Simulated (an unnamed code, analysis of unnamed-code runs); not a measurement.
# V_Br (site 2) (0) in a 60-atom cell of Li6MgBr8 (Fm-3m)

Wanted: the geometry of V_Br (site 2) at charge 0 in Li6MgBr8 (Fm-3m), and the states that it brings. We take a cell of 60 host atoms with 1 Br taken out.

Program: the unnamed code. Level of theory: plane-wave PAW DFT, PBEsol; relaxation and single points of a defect supercell. Results are calculated unless marked as measured.

### Step 1. The starting structure

The cell holds 59 atoms: 24 Li, 4 Mg and 31 Br. Cell: a = 10.847 Å, b = 10.847 Å, c = 10.847 Å, α = 90.0°, β = 90.0°, γ = 90.0°. It derives from Li6MgBr8 (space group Fm-3m). Nearest the centre at fractional (0.250, 0.250, 0.750): Li21 at 2.71 Å, Li2 at 2.71 Å, Li13 at 2.71 Å, Li7 at 2.71 Å, Li17 at 2.71 Å, Li9 at 2.71 Å, Br54 at 3.84 Å, Br53 at 3.84 Å.

Known beforehand: the electronic dielectric constant, 3.52, and the static one, 11.03, from a response run on this crystal (DFPT, PBEsol) at that run's own cell.

The cell's shortest repeat is 10.8 Å.

The run is spin-polarised, with the moment locked to 1 μB.

### Step 2. Relaxing the atoms, PBEsol

Each atom starts 0.08 Å or so off its site in a random direction: a symmetric start keeps its symmetry, and would miss off-centre moves and Jahn–Teller distortions. Forces are taken at the zone centre alone. The electron count is odd, so at least one spin is unpaired; this run locks the moment at 1 μB.

Contents of q0_M1.relax_smeared/input.yaml:

```yaml
crystal:
  lattice:
    - [10.84714592, 0.0, 0.0]
    - [0.0, 10.84714592, 0.0]
    - [0.0, 0.0, 10.84714592]
  atoms:
    - { symbol: Li, position: [0.25, 0.0, 0.25] }
    - { symbol: Li, position: [0.25, 0.5, 0.75] }
    - { symbol: Li, position: [0.75, 0.0, 0.75] }
    - { symbol: Li, position: [0.75, 0.5, 0.25] }
    - { symbol: Li, position: [0.0, 0.25, 0.25] }
    - { symbol: Li, position: [0.0, 0.75, 0.75] }
    - { symbol: Li, position: [0.5, 0.25, 0.75] }
    - { symbol: Li, position: [0.5, 0.75, 0.25] }
    - { symbol: Li, position: [0.0, 0.25, 0.75] }
    - { symbol: Li, position: [0.0, 0.75, 0.25] }
    - { symbol: Li, position: [0.5, 0.25, 0.25] }
    - { symbol: Li, position: [0.5, 0.75, 0.75] }
    - { symbol: Li, position: [0.25, 0.0, 0.75] }
    - { symbol: Li, position: [0.25, 0.5, 0.25] }
    - { symbol: Li, position: [0.75, 0.0, 0.25] }
    - { symbol: Li, position: [0.75, 0.5, 0.75] }
    - { symbol: Li, position: [0.25, 0.25, 0.0] }
    - { symbol: Li, position: [0.25, 0.75, 0.5] }
    - { symbol: Li, position: [0.75, 0.25, 0.5] }
    - { symbol: Li, position: [0.75, 0.75, 0.0] }
    - { symbol: Li, position: [0.25, 0.25, 0.5] }
    - { symbol: Li, position: [0.25, 0.75, 0.0] }
    - { symbol: Li, position: [0.75, 0.25, 0.0] }
    - { symbol: Li, position: [0.75, 0.75, 0.5] }
    - { symbol: Mg, position: [0.0, 0.0, 0.0] }
    - { symbol: Mg, position: [0.0, 0.5, 0.5] }
    - { symbol: Mg, position: [0.5, 0.0, 0.5] }
    - { symbol: Mg, position: [0.5, 0.5, 0.0] }
    - { symbol: Br, position: [0.25, 0.25, 0.25] }
    - { symbol: Br, position: [0.25, 0.75, 0.75] }
    - { symbol: Br, position: [0.75, 0.25, 0.75] }
    - { symbol: Br, position: [0.75, 0.75, 0.25] }
    - { symbol: Br, position: [0.25, 0.25, 0.75] }
    - { symbol: Br, position: [0.25, 0.75, 0.25] }
    - { symbol: Br, position: [0.75, 0.25, 0.25] }
    - { symbol: Br, position: [0.75, 0.75, 0.75] }
    - { symbol: Br, position: [0.0, 0.24494824, 0.0] }
    - { symbol: Br, position: [0.0, 0.74494824, 0.5] }
    - { symbol: Br, position: [0.5, 0.24494824, 0.5] }
    - { symbol: Br, position: [0.5, 0.74494824, 0.0] }
    - { symbol: Br, position: [0.25505176, 0.0, 0.5] }
    - { symbol: Br, position: [0.25505176, 0.5, 0.0] }
    - { symbol: Br, position: [0.75505176, 0.0, 0.0] }
    - { symbol: Br, position: [0.75505176, 0.5, 0.5] }
    - { symbol: Br, position: [0.24494824, 0.0, 0.0] }
    - { symbol: Br, position: [0.24494824, 0.5, 0.5] }
    - { symbol: Br, position: [0.74494824, 0.0, 0.5] }
    - { symbol: Br, position: [0.74494824, 0.5, 0.0] }
    - { symbol: Br, position: [0.0, 0.0, 0.75505176] }
    - { symbol: Br, position: [0.0, 0.5, 0.25505176] }
    - { symbol: Br, position: [0.5, 0.0, 0.25505176] }
    - { symbol: Br, position: [0.5, 0.5, 0.75505176] }
    - { symbol: Br, position: [0.0, 0.0, 0.24494824] }
    - { symbol: Br, position: [0.0, 0.5, 0.74494824] }
    - { symbol: Br, position: [0.5, 0.0, 0.74494824] }
    - { symbol: Br, position: [0.5, 0.5, 0.24494824] }
    - { symbol: Br, position: [0.0, 0.25505176, 0.5] }
    - { symbol: Br, position: [0.0, 0.75505176, 0.0] }
    - { symbol: Br, position: [0.5, 0.25505176, 0.0] }
    - { symbol: Br, position: [0.5, 0.75505176, 0.5] }
  supercell: [1, 1, 1]
  defects: [{ vacancy: 32 }]
basis:
  ecutwfc: 280
  xc_grid: 2
hamiltonian:
  xc: pbesol
kpoints:
  mp_grid: { grid: [1, 1, 1] }
magnetization:
  spin_polarized: true
  initial_magnetization: 1
  spin_locking: { lock_magnetization: hard }
scf:
  occupations: { method: fermi_dirac, width: 0.01 }
  max_iter: 80
output:
  forces: true
  charged_corrections: { epsilon: 3.52, static_epsilon: 11.03 }
relax:
  f_tol: 0.01
  max_steps: 80
  random_displacement: { amplitude: 0.08, seed: 8 }
checkpoint:
  write: "../q0_M1.relax_smeared.run"
  compress: false
  write_wavefunctions: true
  write_every: 100000
```

Command:

```
$ dft run input.yaml --threads 4 --pin off --max-ram 7536MiB --backend cpu --events-out ev --progress --plain --runs-dir out
```

Numbers of over 12 decimals in the logs are rounded to 6 here.

Log:

```text
[... repeated set-up lines and file paths are left out, and long positions are rounded to six places ...]
Warning: basis.ecutwfc = 280 eV is below the records' recommended 420 eV, and the density's cutoff is lower with it unless basis.ecutrho_ratio is high enough to keep the records' density cutoff: compare with a run at a higher cutoff
Engine: dft, x86_64-unknown-linux-gnu
Pseudopotentials: kind: paw
Pseudopotential: Li, paw, valence charge 3, recommended cutoff 420 eV (normal), Li.paw
Pseudopotential: Mg, paw, valence charge 10, recommended cutoff 420 eV (normal), Mg.paw
Pseudopotential: Br, paw, valence charge 7, recommended cutoff 420 eV (normal), Br.paw
Functional definition: PBEsol
  exchange = pbesol_x
  correlation = pbesol_c
Crystal: 59 atoms, lattice volume = 1276.281 Å³
Basis set: ecut = 280 eV, 13613 PW (Γ), exchange–correlation on 120×120×120 points (8 copies of the dense FFT grid, shifted against one another)
Bands: 224, of which v1, the nominal top of the filled ones, is band 165 counted from 1 (164 counted from 0)
Symmetry: 1 space group operations
k-points: 1
Non-local potential: Li, projectors of the file, l = 0: 3, l = 1: 2, l = 2: 1
Non-local potential: Mg, projectors of the file, l = 0: 3, l = 1: 2, l = 2: 1
Non-local potential: Br, projectors of the file, l = 0: 2, l = 1: 2, l = 2: 2
PAW form: soft (Blöchl's): semilocal exchange-correlation on the pseudo side does not see the compensation charge
PAW frozen core: Mg, regenerated for the run's functional, and the local potential with it (the file was generated under x = pbe(κ = 0.804, μ = 0.219515), c = pbe(β = 0.066725))
PAW frozen core: Br, regenerated for the run's functional, and the local potential with it (the file was generated under x = pbe(κ = 0.804, μ = 0.219515), c = pbe(β = 0.066725))
PAW one-centre angular grid: Li, 110 points (default); XC on 64 Gauss nodes
PAW one-centre angular grid: Mg, 110 points (default); XC on 64 Gauss nodes
PAW one-centre angular grid: Br, 110 points (default); XC on 64 Gauss nodes
Initial density: superposition of atomic densities (chi_scale 0.1, normalization cell, long waves kept (reshape's long-wave potential 0.19 eV rms))
Starting moments: Σ|m| = 1 μB on 59 of 59 sites
Initial wavefunctions: pseudopotential atomic-orbital guess
Functional: x = pbesol(κ = 0.804, μ = 0.123457), c = pbesol(β = 0.046)
SCF iter   1: F=—  HF=-97443.756028 eV  |F-HF|=—  |Δ(HF+E_count)|=         —  Δρ=1.81e-2 (↑1.66e-2 ↓1.81e-2)  dr2=2.23e1  dr2_m=3.93e-2  M=1.000 μB ∫|m|=1.006 μB  β_m=0.30  ethr=3.10e-3  ⟨swp⟩=7.0  Hψ=2040  notcnv=0  defer=92
preconditioner: auto → Resta (q_TF=auto, 2.177 Å⁻¹)  ε∞=3.7  [insulator: Δε(μ)=1.184 eV  Ē_g=8.574 eV  σ=0.010 eV  W_gap=1.00  n_scr=250 (ndim 8)  ℏωp=14.2 eV  f_vac=0.002  D(μ)=0.00/eV (n_scr^D=0)  ε∞_Penn≈3.7]
spin=Collinear: Resta preconditioning applied to the charge; magnetization (m = ρ↑ − ρ↓) channel mixes plain (no charge-response kernel on spin).
SCF iter   2: F=—  HF=-97439.605941 eV  |F-HF|=—  |Δ(HF+E_count)|=    4.15e0  Δρ=1.22e-2 (↑1.11e-2 ↓1.22e-2)  dr2=9.50e0  dr2_m=2.11e-2  M=1.000 μB ∫|m|=1.011 μB  β_m=0.58  ethr=3.10e-3  ⟨swp⟩=3.0  Hψ=832  notcnv=0  defer=108
SCF iter   3: F=—  HF=-97436.800922 eV  |F-HF|=—  |Δ(HF+E_count)|=    2.81e0  Δρ=2.25e-3 (↑2.11e-3 ↓2.25e-3)  dr2=3.44e-1  dr2_m=4.59e-4  M=1.000 μB ∫|m|=1.029 μB  β_m=0.79  ethr=2.89e-3  ⟨swp⟩=3.0  Hψ=686  notcnv=0  defer=108
SCF iter   4: F=—  HF=-97436.742771 eV  |F-HF|=—  |Δ(HF+E_count)|=   5.82e-2  Δρ=4.21e-4 (↑3.92e-4 ↓4.21e-4)  dr2=1.30e-2  dr2_m=1.47e-5  M=1.000 μB ∫|m|=1.035 μB  β_m=0.89  ethr=1.04e-4  ⟨swp⟩=3.0  Hψ=862  notcnv=0  defer=108
SCF iter   5: F=—  HF=-97436.750219 eV  |F-HF|=—  |Δ(HF+E_count)|=   7.45e-3  Δρ=1.05e-4 (↑1.03e-4 ↓1.05e-4)  dr2=1.34e-3  dr2_m=1.30e-6  M=1.000 μB ∫|m|=1.034 μB  β_m=0.95  ethr=3.95e-6  ⟨swp⟩=3.5  Hψ=692  notcnv=0  defer=108
SCF iter   6: F=—  HF=-97436.750494 eV  |F-HF|=—  |Δ(HF+E_count)|=   2.75e-4  Δρ=3.39e-5 (↑3.39e-5 ↓3.27e-5)  dr2=1.20e-4  dr2_m=5.25e-8  M=1.000 μB ∫|m|=1.035 μB  β_m=0.95  ethr=4.07e-7  ⟨swp⟩=2.5  Hψ=736  notcnv=0  defer=108
SCF iter   7: F=—  HF=-97436.750608 eV  |F-HF|=—  |Δ(HF+E_count)|=   1.13e-4  Δρ=9.93e-6 (↑9.64e-6 ↓9.93e-6)  dr2=9.80e-6  dr2_m=5.39e-9  M=1.000 μB ∫|m|=1.035 μB  β_m=0.98  ethr=3.63e-8  ⟨swp⟩=2.0  Hψ=672  notcnv=0  defer=108
SCF iter   8: F=-97436.750623 eV  HF=-97436.750622 eV  |F-HF|=7.68e-7  |Δ(HF+E_count)|=   1.45e-5  Δρ=2.68e-6 (↑2.67e-6 ↓2.68e-6)  dr2=5.28e-7  dr2_m=3.54e-10  M=1.000 μB ∫|m|=1.035 μB  ethr=7.60e-10  ⟨swp⟩=4.0  Hψ=1301  notcnv=0
SCF 1 converged in 8 iterations: F = -97436.750623 eV  dr2 = 5.28e-7
  greatest PAW one-centre occupation: 1.001 electrons in one spin orbital (limit 2), on the Mg atom at site 24 (counted from 0), in its partial waves of l = 1
relax step   1: F+E_penalty+E_count = -97436.75062282 eV  Δ(F+E_penalty+E_count) = +0.000e0 eV  max|allowed force component| = 5.229e-1 eV/Å  Δτ_max = 0.0000 Å  (8 SCF iters, dr2 threshold 2.50e-6 eV, accepted)
[... the SCF cycles and remarks between the steps are left out from here to the last step ...]
relax step   2: F+E_penalty+E_count = -97436.96924446 eV  Δ(F+E_penalty+E_count) = -2.186e-1 eV  max|allowed force component| = 2.808e-1 eV/Å  Δτ_max = 0.1918 Å  (5 SCF iters, dr2 threshold 1.71e-5 eV, accepted)
relax step   3: F+E_penalty+E_count = -97437.21419216 eV  Δ(F+E_penalty+E_count) = -2.449e-1 eV  max|allowed force component| = 1.676e-2 eV/Å  Δτ_max = 0.1376 Å  (6 SCF iters, dr2 threshold 4.93e-6 eV, accepted)
SCF iter   1: F=—  HF=-97437.216757 eV  |F-HF|=—  |Δ(HF+E_count)|=         —  Δρ=3.79e-4 (↑3.29e-4 ↓3.79e-4)  dr2=5.18e-3  dr2_m=1.80e-5  M=1.000 μB ∫|m|=1.037 μB  β_m=0.30  ethr=1.26e-5  ⟨swp⟩=5.5  Hψ=1185  notcnv=0  defer=108
SCF iter   2: F=—  HF=-97437.216409 eV  |F-HF|=—  |Δ(HF+E_count)|=   3.48e-4  Δρ=2.68e-4 (↑2.32e-4 ↓2.68e-4)  dr2=2.54e-3  dr2_m=9.68e-6  M=1.000 μB ∫|m|=1.037 μB  β_m=0.65  ethr=1.57e-6  ⟨swp⟩=1.5  Hψ=517  notcnv=0  defer=108
SCF iter   3: F=—  HF=-97437.216112 eV  |F-HF|=—  |Δ(HF+E_count)|=   2.97e-4  Δρ=2.29e-5 (↑2.12e-5 ↓2.29e-5)  dr2=3.15e-5  dr2_m=3.44e-8  M=1.000 μB ∫|m|=1.037 μB  β_m=0.80  ethr=7.71e-7  ⟨swp⟩=2.0  Hψ=634  notcnv=0  defer=108
SCF iter   4: F=—  HF=-97437.215924 eV  |F-HF|=—  |Δ(HF+E_count)|=   1.88e-4  Δρ=5.45e-6 (↑5.10e-6 ↓5.45e-6)  dr2=1.16e-6  dr2_m=1.07e-8  M=1.000 μB ∫|m|=1.037 μB  β_m=0.90  ethr=9.56e-9  ⟨swp⟩=2.0  Hψ=589  notcnv=0  defer=108
iter 5 did not close the SCF: its close was put off for a magnetic moment that had not settled (scf_convergence_deferred on its scf_iter line)
SCF iter   5: F=-97437.215925 eV  HF=-97437.215925 eV  |F-HF|=3.14e-8  |Δ(HF+E_count)|=   8.85e-7  Δρ=1.05e-6 (↑8.96e-7 ↓1.05e-6)  dr2=4.31e-8  dr2_m=8.37e-10  M=1.000 μB ∫|m|=1.037 μB  β_m=0.95  ethr=3.04e-11  ⟨swp⟩=4.5  Hψ=1380  notcnv=0
SCF iter   6: F=-97437.215925 eV  HF=-97437.215925 eV  |F-HF|=3.93e-10  |Δ(HF+E_count)|=   3.91e-8  Δρ=1.92e-7 (↑1.90e-7 ↓1.92e-7)  dr2=2.81e-9  dr2_m=9.77e-12  M=1.000 μB ∫|m|=1.037 μB  ethr=1.31e-11  ⟨swp⟩=1.0  Hψ=1125  notcnv=0
SCF 4 converged in 6 iterations: F = -97437.215925 eV  dr2 = 2.81e-9
relax step   4: F+E_penalty+E_count = -97437.21592482 eV  Δ(F+E_penalty+E_count) = -1.733e-3 eV  max|allowed force component| = 1.950e-3 eV/Å  Δτ_max = 0.0229 Å  (6 SCF iters, accepted)
NSCF: frozen V_eff on 1 k-points
the band table was solved once a step of the walk had ended and its energy, with any forces and stress, was formed, with the checks that follow a solve (2337 applications of the Hamiltonian). They found nothing against the state; [...]
SCF converged after 6 iterations
Stability checked in part: among states of this total moment the steps that led to this state did not find it unstable. No probe was made; neither looks for a lower state of another moment (fixed_total_moment; see scf.lower_state_search)
Magnetization: 1.0000 μB (165.0000 up, 164.0000 down)
Absolute magnetization: 1.0389 μB (∫|ρ↑−ρ↓|, with the PAW one-centre terms)
Spin contamination: 0.0015 ħ² per cell (⟨S²⟩ above its minimum at these occupations)
Per-site moments (μB) at R_I (Å): [(0.00233052, 1.116135), (0.022448, 1.110859), (0.00232894, 1.115911), [... 56 left out ...]
Free energy (F): -97437.215925 eV
Harris-Foulkes:  -97437.215925 eV  (|F-HF|=3.93e-10)
Internal energy: -97437.215925 eV  (E = F + TS)
E sigma→0 (E₀):  -97437.215925 eV
Fermi energy:    6.110719 (↑ 6.332115, ↓ 4.361101) eV
--- Per-component energies (eV) ---
  E_band       = -4022.338556
  E_kinetic    = 4982.887047
  E_local      = -17338.286250  (includes V_loc(G=0)·N_el)
  E_nonlocal   = 1783.212820
  E_hartree    = 5518.739852
  E_xc         = -8498.767111
  E_vxc        = -3727.169104  (∫ρ·V_xc dr)
  E_paw        = -69888.918379  (= ΣΔE_a)
  E_vpaw       = -760.487545  (= ΣTr[D̂ρ^β])
  E_aug_tail   = 0.023986  (compensation charges beyond the density's cutoff)
  E_ewald      = -13999.203719
  E_core_change = 3.095829  (= ΣΔE_core)
  E_smearing   = -0.000000  (= −TS)
  E_closure    = 0.000000  (closes the sum)
  Σ components = -97437.215925   (vs F -97437.215925, Δ=0.00e0)
--- Forces (eV/Å), atoms counted from 1 ---
  atom   1  Li     0.00038419     0.00079186     0.00024660
  atom   2  Li    -0.00024845     0.00103191     0.00074346
  [... 4 atoms left out ...]
  atom   7  Li    -0.00147153     0.00058827     0.00057496
  [... 1 atom left out ...]
  atom   9  Li    -0.00185248     0.00023918    -0.00016811
  [... 3 atoms left out ...]
  atom  13  Li    -0.00053549     0.00063671    -0.00016917
  [... 3 atoms left out ...]
  atom  17  Li    -0.00022184    -0.00007918    -0.00091644
  [... 3 atoms left out ...]
  atom  21  Li     0.00078912    -0.00025132    -0.00034610
  [... 22 atoms left out ...]
  atom  44  Br    -0.00026217     0.00033262     0.00055429
  [... 6 atoms left out ...]
  atom  51  Br    -0.00068174     0.00018656     0.00003335
  [... 1 atom left out ...]
  atom  53  Br     0.00007171    -0.00033937     0.00012681
  atom  54  Br     0.00021058     0.00012017     0.00001176
  [... 5 atoms left out ...]
  max |Σ_I F_I| component: 9.68e-4 eV/Å
--- Band table (eV) ---
  k-point 0 ↑: bands = ["-71.6088", "-71.6087", "-71.6087", "-71.6085", [... 216 left out ...] "10.7450", "10.7451", "10.9386", "10.9766"]
  k-point 0 ↓: bands = ["-71.6087", "-71.6086", "-71.6086", "-71.6084", [... 216 left out ...] "10.7560", "10.7561", "10.9499", "10.9842"]
--- Relaxed structure (4 steps of the walk, 4 accepted, 0 SCFs on fresh bases) ---
  F+E_penalty+E_count = -97437.21592482 eV   max|allowed force component| = 1.950e-3 eV/Å
  atoms:
    - { symbol: Li, position: [0.249115, 0.001192, 0.249681] }
    - { symbol: Li, position: [0.249327, 0.499273, 0.749587] }
    [... 4 atoms left out ...]
    - { symbol: Li, position: [0.498515, 0.250499, 0.749660] }
    [... 1 atom left out ...]
    - { symbol: Li, position: [0.000721, 0.250585, 0.749723] }
    [... 3 atoms left out ...]
    - { symbol: Li, position: [0.249331, 0.001482, 0.749711] }
    [... 3 atoms left out ...]
    - { symbol: Li, position: [0.249201, 0.250647, -0.001193] }
    [... 3 atoms left out ...]
    - { symbol: Li, position: [0.249061, 0.250632, 0.500875] }
    [... 22 atoms left out ...]
    - { symbol: Br, position: [0.244617, 0.002359, -0.002069] }
    [... 6 atoms left out ...]
    - { symbol: Br, position: [0.497577, 0.498827, 0.754272] }
    [... 1 atom left out ...]
    - { symbol: Br, position: [0.000992, 0.498897, 0.745076] }
    - { symbol: Br, position: [0.497492, 0.002325, 0.745099] }
    [... 5 atoms left out ...]
```

Elapsed: 16 s, on 4 threads of Intel Xeon Platinum 8488C (Sapphire Rapids), shared host; peak memory 1.2 GiB.

Relaxation path:

| step | energy less that of the first step (eV) | largest force component (eV/Å) |
| --- | --- | --- |
| 1 | 0.0000 | 0.5229 |
| 2 | -0.2186 | 0.2808 |
| 3 | -0.4636 | 0.0168 |
| 4 | -0.4653 | 0.0019 |

The atoms that moved most (Å, from the sites as typed, ahead of the random displacement, the mean shift of all atoms taken out):

| atom | dx | dy | dz | length |
| --- | --- | --- | --- | --- |
| Br38 | -0.020 | 0.006 | 0.019 | 0.028 |
| Br48 | 0.020 | 0.019 | -0.005 | 0.028 |
| Br44 | 0.005 | 0.019 | -0.019 | 0.027 |
| Br58 | -0.019 | -0.005 | -0.019 | 0.027 |
| Br40 | -0.006 | 0.019 | 0.019 | 0.027 |
| Br53 | 0.019 | -0.019 | 0.005 | 0.027 |
| Br41 | -0.005 | -0.018 | -0.019 | 0.027 |
| Br36 | 0.019 | 0.005 | -0.019 | 0.027 |

The largest force component ends at 0.0020 eV/Å, within the tolerance of 0.01 eV/Å. The energy fell by 0.47 eV, counted from the randomly displaced start.

Neighbours of the ideal centre at the end:

| atom | distance (Å) |
| --- | --- |
| Li7 | 2.696 |
| Li13 | 2.696 |
| Li17 | 2.699 |
| Li21 | 2.702 |
| Li2 | 2.704 |
| Li9 | 2.704 |
| Br54 | 3.798 |
| Br58 | 3.800 |
| Br44 | 3.802 |
| Br38 | 3.804 |
| Br40 | 3.806 |
| Br51 | 3.808 |
| Br48 | 3.810 |
| Br41 | 3.811 |
| Br36 | 3.813 |
| Br45 | 3.817 |

(Part 1 of 2 ends here.)

[Logs are printed without paths, hosts, clocks, repeated set-up lines and the standing remarks that a program may print on its own settings, such as how far it seeks lower states.]

[Hosts, paths, dates, database ids (printed as entryN), source tags and the programs' standing remarks are cut or masked in the printed files.]

[A defect's name tells the site on which it was built; relaxed atoms can leave that site.]

[For some hosts the program warned that the k-mesh of the response run may be too coarse for force constants and the static dielectric constant; such warnings are not shown here.]
